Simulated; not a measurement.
**What other settings do to the phonons of Pa (I4/mmm, 1 atom in the cell)**

Which inputs matter for the phonons of Pa (I4/mmm, 1 atom in the cell), and which break the run?

Method: DFT PBEsol, scalar-relativistic, plane waves, PAW.

## 1. The starting structure

The structure is tetragonal, space group I4/mmm (No. 139). Conventional cell: a = 3.950 Å, b = 3.950 Å, c = 3.197 Å, α = 90.00°, β = 90.00°, γ = 90.00°. Pa has 10 Pa at 3.20 to 3.22 Å nearest.

As a file:

```cif
data_structure
_symmetry_space_group_name_H-M 'I4/mmm'
_symmetry_Int_Tables_number 139
_cell_length_a 3.9499
_cell_length_b 3.9499
_cell_length_c 3.1972
_cell_angle_alpha 90.000
_cell_angle_beta 90.000
_cell_angle_gamma 90.000
_cell_volume 49.88
loop_
_atom_site_label
_atom_site_type_symbol
_atom_site_symmetry_multiplicity
_atom_site_Wyckoff_symbol
_atom_site_fract_x
_atom_site_fract_y
_atom_site_fract_z
_atom_site_occupancy
Pa1 Pa 2 a 0.00000 0.00000 0.00000 1
```

## 2. Phonons on a q mesh

The volume is held at that of the database entry; atoms and shape were relaxed in runs that are not shown. Stability and thermal properties need the whole zone. Linear response on a 4×4×4 q mesh gives force constants as far as a supercell of that size would.

input.yaml reads:

```yaml
crystal:
  lattice:
    - [-1.9749709367, 1.9749709367, 1.5986182315]
    - [1.9749709367, -1.9749709367, 1.5986182315]
    - [1.9749709367, 1.9749709367, -1.5986182315]
  atoms:
    - { symbol: Pa, position: [0.0, 0.0, 0.0] }
kpoints:
  mp_grid: { grid: [16, 16, 16] }
hamiltonian:
  xc: pbesol
scf:
  occupations: { method: methfessel_paxton, width: 0.2 }
output:
  eigenvalues: true
phonons:
  method: dfpt
  qmesh: [4, 4, 4]
  temperatures: { t_max: 400, t_step: 50 }
  qpath:
    path:
      - [[0.0, 0.0, 0.0], [0.0, 0.0, 0.5], [-0.5, 0.5, 0.5], [0.0, 0.0, 0.0], [0.41379782, 0.41379782, -0.41379782]]
      - [[-0.41379782, 0.58620218, 0.41379782], [-0.5, 0.5, 0.5]]
      - [[0.0, 0.0, 0.5], [0.25, 0.25, 0.25], [0.0, 0.5, 0.0], [0.0, 0.0, 0.0]]
    npoints: 10
```

Command:

```console
dft run input.yaml --threads 8 --pin off --max-ram 14336MiB --backend cpu --events-out ev --progress --plain --runs-dir out
```

Numbers of over 12 decimals in the logs are rounded to 6 here.

Log:

```text
band count auto-derived: 16 (N_el = 13.0; filled up to band 7; 11 by the electrons, moments and atoms)
Engine: dft, x86_64-unknown-linux-gnu
Pseudopotentials: kind: paw
Pseudopotential: Pa, paw, valence charge 13, recommended cutoff 420 eV (normal), Pa.paw
Functional definition: PBEsol
  exchange = pbesol_x
  correlation = pbesol_c
Crystal: 1 atoms, lattice volume = 24.942 Å³
Basis set: ecut = 420 eV, 513 PW (Γ), exchange–correlation on 48×48×48 points (8 copies of the dense FFT grid, shifted against one another)
Bands: 16, of which v1, the nominal top of the filled ones, is band 7 counted from 1 (6 counted from 0)
Symmetry: 16 space group operations
k-points: 349 of 4096
Non-local potential: Pa, projectors of the file, l = 0: 3, l = 1: 2, l = 2: 2, l = 3: 3
PAW form: soft (Blöchl's): semilocal exchange-correlation on the pseudo side does not see the compensation charge
PAW frozen core: Pa, regenerated for the run's functional, and the local potential with it (the file was generated under x = pbe(κ = 0.804, μ = 0.219515), c = pbe(β = 0.066725))
PAW one-centre angular grid: Pa, 590 points (default); XC on 64 Gauss nodes
Initial density: superposition of atomic densities (neutral atoms: chi_scale 0, normalization atom), corrected by the library's trained network
Initial wavefunctions: pseudopotential atomic-orbital guess
Functional: x = pbesol(κ = 0.804, μ = 0.123457), c = pbesol(β = 0.046)
SCF iter   1: F=—  HF=-13466.855722 eV  |F-HF|=—  |Δ(HF+E_count)|=         —  Δρ=1.13e-2  dr2=1.21e-2  ethr=1.77e-3  ⟨swp⟩=5.3  Hψ=29694  notcnv=0
preconditioner: auto → none  [metal: Δε(μ)=0.013 eV  Ē_g=13.465 eV  σ=0.200 eV  W_gap=0.06  n_scr=4 (ndim 8)  ℏωp=24.7 eV  f_vac=0.000  D(μ)=2.50/eV (n_scr^D=34)  sad-step TF]
SCF iter   2: F=—  HF=-13466.857177 eV  |F-HF|=—  |Δ(HF+E_count)|=   1.45e-3  S|Δr|=    0.00e0  Δρ=6.78e-3  dr2=5.32e-3  ethr=9.32e-5  ⟨swp⟩=1.0  Hψ=8378  notcnv=0
SCF iter   3: F=—  HF=-13466.857417 eV  |F-HF|=—  |Δ(HF+E_count)|=   2.40e-4  S|Δr|=    0.00e0  Δρ=5.20e-4  dr2=8.15e-5  ethr=4.09e-5  ⟨swp⟩=1.7  Hψ=5755  notcnv=0
SCF iter   4: F=—  HF=-13466.857385 eV  |F-HF|=—  |Δ(HF+E_count)|=   3.15e-5  S|Δr|=    0.00e0  Δρ=2.23e-4  dr2=1.20e-5  ethr=6.27e-7  ⟨swp⟩=2.5  Hψ=7202  notcnv=0
SCF iter   5: F=—  HF=-13466.857381 eV  |F-HF|=—  |Δ(HF+E_count)|=   4.80e-6  S|Δr|=    0.00e0  Δρ=2.56e-5  dr2=1.50e-7  ethr=9.26e-8  ⟨swp⟩=2.3  Hψ=7099  notcnv=0
SCF iter   6: F=—  HF=-13466.857382 eV  |F-HF|=—  |Δ(HF+E_count)|=   1.26e-6  S|Δr|=    0.00e0  Δρ=3.90e-6  dr2=1.88e-9  ethr=1.15e-9  ⟨swp⟩=2.4  Hψ=7471  notcnv=0
SCF iter   7: F=—  HF=-13466.857382 eV  |F-HF|=—  |Δ(HF+E_count)|=   1.27e-9  S|Δr|=    0.00e0  Δρ=9.47e-7  dr2=1.63e-10  ethr=1.44e-11  ⟨swp⟩=2.5  Hψ=7325  notcnv=0
SCF iter   8: F=-13466.857382 eV  HF=-13466.857382 eV  |F-HF|=9.09e-12  |Δ(HF+E_count)|=  7.28e-12  S|Δr|=    0.00e0  Δρ=1.43e-7  dr2=1.78e-12  ethr=1.00e-12  ⟨swp⟩=7.3  Hψ=25882  notcnv=0
SCF 1 converged in 8 iterations: F = -13466.857382 eV  dr2 = 1.78e-12
  greatest PAW one-centre occupation: 0.985 electrons in one spin orbital (limit 2), on the Pa atom at site 0 (counted from 0), in its partial waves of l = 0
NSCF: frozen V_eff on 349 k-points
NSCF: frozen V_eff on 621 k-points
DFPT response loops at q = (0, 0, 0) (fractional): preconditioner auto → Kerker (q_TF=auto, 2.448 Å⁻¹) (partly filled bands, converged f_vac=0.000); β = 1.00, the filter's whole step (`scf.mixing.beta` (0.50) is not read by the response loops under this deck's `scf.mixing.preconditioner`; to damp them name `kerker` or `kerker_dos`, under which they read `scf.mixing.beta`, and type it under 1.00, their step now; both keys bind the ground state too); Broyden in place of MSR1
NSCF: frozen V_eff on 4352 k-points
DFPT response loops at q = (0, 0, 0.25) (fractional): mixed as the last ones told, above
NSCF: frozen V_eff on 2196 k-points
DFPT response loops at q = (0, 0, -0.5) (fractional): mixed as the last ones told, above
NSCF: frozen V_eff on 4352 k-points
DFPT response loops at q = (0, 0.25, 0) (fractional): mixed as the last ones told, above
NSCF: frozen V_eff on 8192 k-points
DFPT response loops at q = (0, 0.25, 0.25) (fractional): mixed as the last ones told, above
NSCF: frozen V_eff on 2196 k-points
DFPT response loops at q = (0, -0.5, 0) (fractional): mixed as the last ones told, above
NSCF: frozen V_eff on 8192 k-points
DFPT response loops at q = (0, -0.5, 0.25) (fractional): mixed as the last ones told, above
NSCF: frozen V_eff on 2096 k-points
DFPT response loops at q = (0.25, 0.25, 0.25) (fractional): mixed as the last ones told, above
NSCF: frozen V_eff on 2320 k-points
DFPT response loops at q = (0.25, 0.25, -0.25) (fractional): mixed as the last ones told, above
NSCF: frozen V_eff on 4352 k-points
DFPT response loops at q = (0.25, -0.5, -0.5) (fractional): mixed as the last ones told, above
NSCF: frozen V_eff on 2320 k-points
DFPT response loops at q = (0.25, -0.25, 0.25) (fractional): mixed as the last ones told, above
NSCF: frozen V_eff on 4352 k-points
DFPT response loops at q = (0.25, -0.25, -0.5) (fractional): mixed as the last ones told, above
NSCF: frozen V_eff on 1242 k-points
DFPT response loops at q = (-0.5, -0.5, -0.5) (fractional): mixed as the last ones told, above
SCF converged after 8 iterations
Stability not checked: this state was not tested for a lower state beside it, because cold or Methfessel-Paxton smearing, or corrected tetrahedra, fill the levels in a way that the test cannot read (fill_not_monotonic; see scf.lower_state_search)
Free energy (F): -13466.857382 eV
Harris-Foulkes:  -13466.857382 eV  (|F-HF|=9.09e-12)
Internal energy: -13466.857013 eV  (E = F + TS)
E sigma→0 (E₀):  -13466.857290 eV
Entropy (-TS):   -0.000368 eV (-0.368 meV/atom)
Fermi energy:    19.924579 eV
--- Per-component energies (eV) ---
  E_band       = 60.306300
  E_kinetic    = 251.418958
  E_local      = -287.286811  (includes V_loc(G=0)·N_el)
  E_nonlocal   = 191.706136
  E_hartree    = 93.515271
  E_xc         = -235.226657
  E_vxc        = -180.535110  (∫ρ·V_xc dr)
  E_paw        = -12280.553538  (= ΣΔE_a)
  E_vpaw       = -102.027437  (= ΣTr[D̂ρ^β])
  E_aug_tail   = 0.000004  (compensation charges beyond the density's cutoff)
  E_ewald      = -1200.588139
  E_core_change = 0.157762  (= ΣΔE_core)
  E_smearing   = -0.000368  (= −TS)
  E_closure    = -0.000000  (closes the sum)
  Σ components = -13466.857382   (vs F -13466.857382, Δ=0.00e0)
--- Band table (eV; the first three rows and the last of 349) ---
  k-point 0: bands = [... 3 lower, 3.8972, 15.2879, 19.5690, 19.5690, 19.6474, 20.5848, 21.7434, 21.7434, ... 5 higher]
  k-point 1: bands = [... 3 lower, 3.8649, 15.5148, 19.3727, 19.5625, 19.9033, 20.5999, 21.7335, 21.7397, ... 5 higher]
  k-point 2: bands = [... 3 lower, 3.7738, 16.0739, 19.2575, 19.5445, 20.2220, 20.6451, 21.7356, 21.7649, ... 5 higher]
  k-point 348: bands = [... 3 lower, 2.2703, 15.9067, 16.6576, 20.4627, 21.0357, 21.0357, 21.3562, 22.1469, ... 5 higher]
--- Phonons (Γ-DFPT): 2 representative perturbations + reference (Σ response iterations 4) ---
  ASR residual: 5.588e-5 → 0.000e0 eV/Å²; symmetrization residual: 2.693e-13 eV/Å²
  ASR residual per site (eV/Å²): 5.59e-5
  Γ frequencies (cm⁻¹): 0.00 0.00 0.00
--- Phonons (arbitrary-q DFPT): 13 irreducible q on the 4×4×4 mesh ---
  q = [0.0000, 0.0000, 0.0000] (star 1, of the zone-centre solve; hermiticity 2.73e-9, symmetrization 3.69e-9): -0.00 -0.00 0.00
  q = [0.0000, 0.0000, 0.2500] (star 4, 2 solved perturbations in 3336 linear systems a pass and spin channel, the states on 2176 of 4096 k-point pairs; hermiticity 5.75e-14, symmetrization 3.42e-13): 15.87 51.54 74.99
  q = [0.0000, 0.0000, -0.5000] (star 2, 2 solved perturbations in 1719 linear systems a pass and spin channel, the states on 1098 of 4096 k-point pairs; hermiticity 5.66e-14, symmetrization 9.89e-14): 5.66 67.61 92.87
  q = [0.0000, 0.2500, 0.0000] (star 8, 3 solved perturbations on 2176 of 4096 k-point pairs; hermiticity 7.76e-7, symmetrization 1.49e-13): 52.36 59.02 90.68
  q = [0.0000, 0.2500, 0.2500] (star 16, 3 solved perturbations on 4096 of 4096 k-point pairs: no pair is spared here; hermiticity 1.73e-6, symmetrization 1.85e-16): 57.39 85.96 100.02
  q = [0.0000, -0.5000, 0.0000] (star 4, 3 solved perturbations on 1098 of 4096 k-point pairs; hermiticity 4.28e-7, symmetrization 4.25e-14): 60.10 66.47 119.22
  q = [0.0000, -0.5000, 0.2500] (star 8, 2 solved perturbations in 6272 linear systems a pass and spin channel, the states on 4096 of 4096 k-point pairs; hermiticity 5.76e-8, symmetrization 4.79e-14): 67.91 87.94 113.73
  q = [0.2500, 0.2500, 0.2500] (star 2, 2 solved perturbations in 1637 linear systems a pass and spin channel, the states on 1048 of 4096 k-point pairs; hermiticity 1.61e-14, symmetrization 5.83e-14): 83.41 83.41 117.42
  q = [0.2500, 0.2500, -0.2500] (star 2, 2 solved perturbations in 1808 linear systems a pass and spin channel, the states on 1160 of 4096 k-point pairs; hermiticity 1.88e-14, symmetrization 1.05e-13): 87.23 87.23 109.02
  q = [0.2500, -0.5000, -0.5000] (star 8, 3 solved perturbations on 2176 of 4096 k-point pairs; hermiticity 1.06e-7, symmetrization 1.94e-14): 82.80 88.72 108.21
  q = [0.2500, -0.2500, 0.2500] (star 4, 3 solved perturbations on 1160 of 4096 k-point pairs; hermiticity 5.05e-14, symmetrization 7.26e-14): 58.47 72.43 85.14
  q = [0.2500, -0.2500, -0.5000] (star 4, 2 solved perturbations in 3336 linear systems a pass and spin channel, the states on 2176 of 4096 k-point pairs; hermiticity 3.13e-14, symmetrization 4.43e-14): 71.56 80.01 80.61
  q = [-0.5000, -0.5000, -0.5000] (star 1, 2 solved perturbations in 970 linear systems a pass and spin channel, the states on 621 of 4096 k-point pairs; hermiticity 1.79e-14, symmetrization 7.93e-14): 81.90 85.07 85.07
  sum rule: each row above includes the acoustic sum rule's correction from the zone centre's row sums; it moved no ω² by more than (0.26 cm⁻¹)²
  mesh force constants: q→R imaginary residual 0.00e0; ASR residual 5.588e-5 → 0.000e0 eV/Å²; symmetrization residual 2.665e-15 eV/Å²
  interpolated dispersion: 83 rows × 3 modes
  density of states and harmonic sums: on the 28×28×24 q-mesh, interpolated from the force constants of a 4×4×4 supercell (no non-analytic term)
  largest difference from the sums on the solved wave vectors: F 1.49e-3 eV, S 7.75e-6 and C_V 4.03e-6 eV/K
  zero-point energy: 0.014622 eV/cell   skipped modes (ω ≤ 0): 3   left out of the sums: 5.31e-5 of the cell's modes: C_V's classical limit lies that fraction below 3 k_B per atom; for a crystal, a wire or a layer, F and S can be off by more, and a phonons.interpolated_qmesh denser along its periods is the remedy for the sampling
```

Run time: 2.5 min. Hardware: 8 threads of AMD EPYC 7B13 (Zen 3), shared host; peak memory 4.1 GiB; 18 min of CPU time.

Numbers from this step:

| Property | Result |
| --- | --- |
| volume per atom | 24.94 Å³ |
| gap on the k-mesh | 0 eV |
| sum-rule residual before enforcement | 5.59e-5 eV/Å² |
| lowest frequency on the path | 0 cm⁻¹ |
| highest frequency on the path or at a solved wavevector | 119.2 cm⁻¹ |
| mean frequency | 78.6 cm⁻¹ |
| Debye temperature (second moment) | 151 K |
| logarithmic mean frequency | 74.9 cm⁻¹ |
| lowest mode on the q mesh (acoustic modes at Γ apart) | 5.66 cm⁻¹ |
| zero-point energy per atom | 14.62 meV |
| heat capacity at 300 K | 24.63 J/(mol atoms K) |
| vibrational entropy at 300 K | 50.62 J/(mol atoms K) |

Frequencies (cm⁻¹) solved at each irreducible wavevector; negative means imaginary. Frequencies by wavevector, by row:

```
q in reciprocal lattice units  star  mode 1  mode 2  mode 3
                        0 0 0     1       0       0       0
                     0 0 0.25     4    15.9    51.5      75
                     0 0 -0.5     2     5.7    67.6    92.9
                     0 0.25 0     8    52.4      59    90.7
                  0 0.25 0.25    16    57.4      86     100
                     0 -0.5 0     4    60.1    66.5   119.2
                  0 -0.5 0.25     8    67.9    87.9   113.7
               0.25 0.25 0.25     2    83.4    83.4   117.4
              0.25 0.25 -0.25     2    87.2    87.2     109
               0.25 -0.5 -0.5     8    82.8    88.7   108.2
              0.25 -0.25 0.25     4    58.5    72.4    85.1
              0.25 -0.25 -0.5     4    71.6      80    80.6
               -0.5 -0.5 -0.5     1    81.9    85.1    85.1
```

Symmetry leaves 13 wavevectors to solve. The lowest mode among them, the acoustic zeros apart, lies at q = (0, 0, -0.5) and is real, 5.7 cm⁻¹.

## 3. Test: a key typed from memory

The change under test: a key typed from memory. Against the base run the input also has no q mesh and a cap on SCF iterations.

input.yaml, the sections that differ from step 2:

```yaml
scf:
  occupations: { method: methfessel_paxton, width: 0.2 }
  max_iter: 90
phonons:
  method: dfpt
  eigenvector: [2, 2, 2]
# crystal, kpoints, hamiltonian, output: as in step 2
```

Log:

```text
Error: YAML parse error: error: line 19 column 3: unknown field `eigenvector`, expected one of method, supercell, amplitude, qpath, qmesh, interpolated_qmesh, qpoints, eigenvectors, temperatures, dr2_threshold, exx_dynamical_matrix_threshold, symmetry_images, mixed_precision, dielectric, raman, dynamical_quadrupoles, non_analytic_term, field_mesh, carrier_screening, isolated, response_accuracy, lo_to_directions, rigi [...]
  --> <input>:19:3
   |
17 | phonons:
18 |   method: dfpt
19 |   eigenvector: [2, 2, 2]
   |   ^ unknown field `eigenvector`, expected one of method, supercell, amplitude, qpath, qmesh, interpolated_qmesh, qpoints, eigenvectors, temperatures, dr2_threshold, exx_dynamical_matrix_threshold, symmetry_images, mixed_precision, dielectric, raman, dynamical_quadrupoles, non_analytic_term, field_mesh, carrier_screening, isolated, response_accuracy, lo_to_directions, rigid_motions, displaced_sites, displacement_patterns, masses, electron_phonon_deformation_potentials, third_order, lattice_thermal_conductivity, electrical_resistivity, superconductivity, electron_phonon_force_constants, electron_occupations, carrier_mobility, self_consistent, thermal_expansion, commensurate_couplings
```

It took 0.03 s on 8 threads; peak memory 0.03 GiB.

The program refused the input before any cycle.

The program's message: “Error: YAML parse error: error: line 19 column 3: unknown field `eigenvector`, expected one of method, supercell, amplitude, qpath, qmesh, interpolated_qmesh, qpoints, eigenvectors, temperatures, dr2_ …”

A key was misspelt on purpose.

[end of part 1 of 2]

[Logs are printed without paths, hosts, clocks, repeated set-up lines and the standing remarks that a program may print on its own settings, such as how far it seeks lower states.]

[Hosts, paths, dates, database ids (printed as entryN), source tags and the programs' standing remarks are cut or masked in the printed files.]
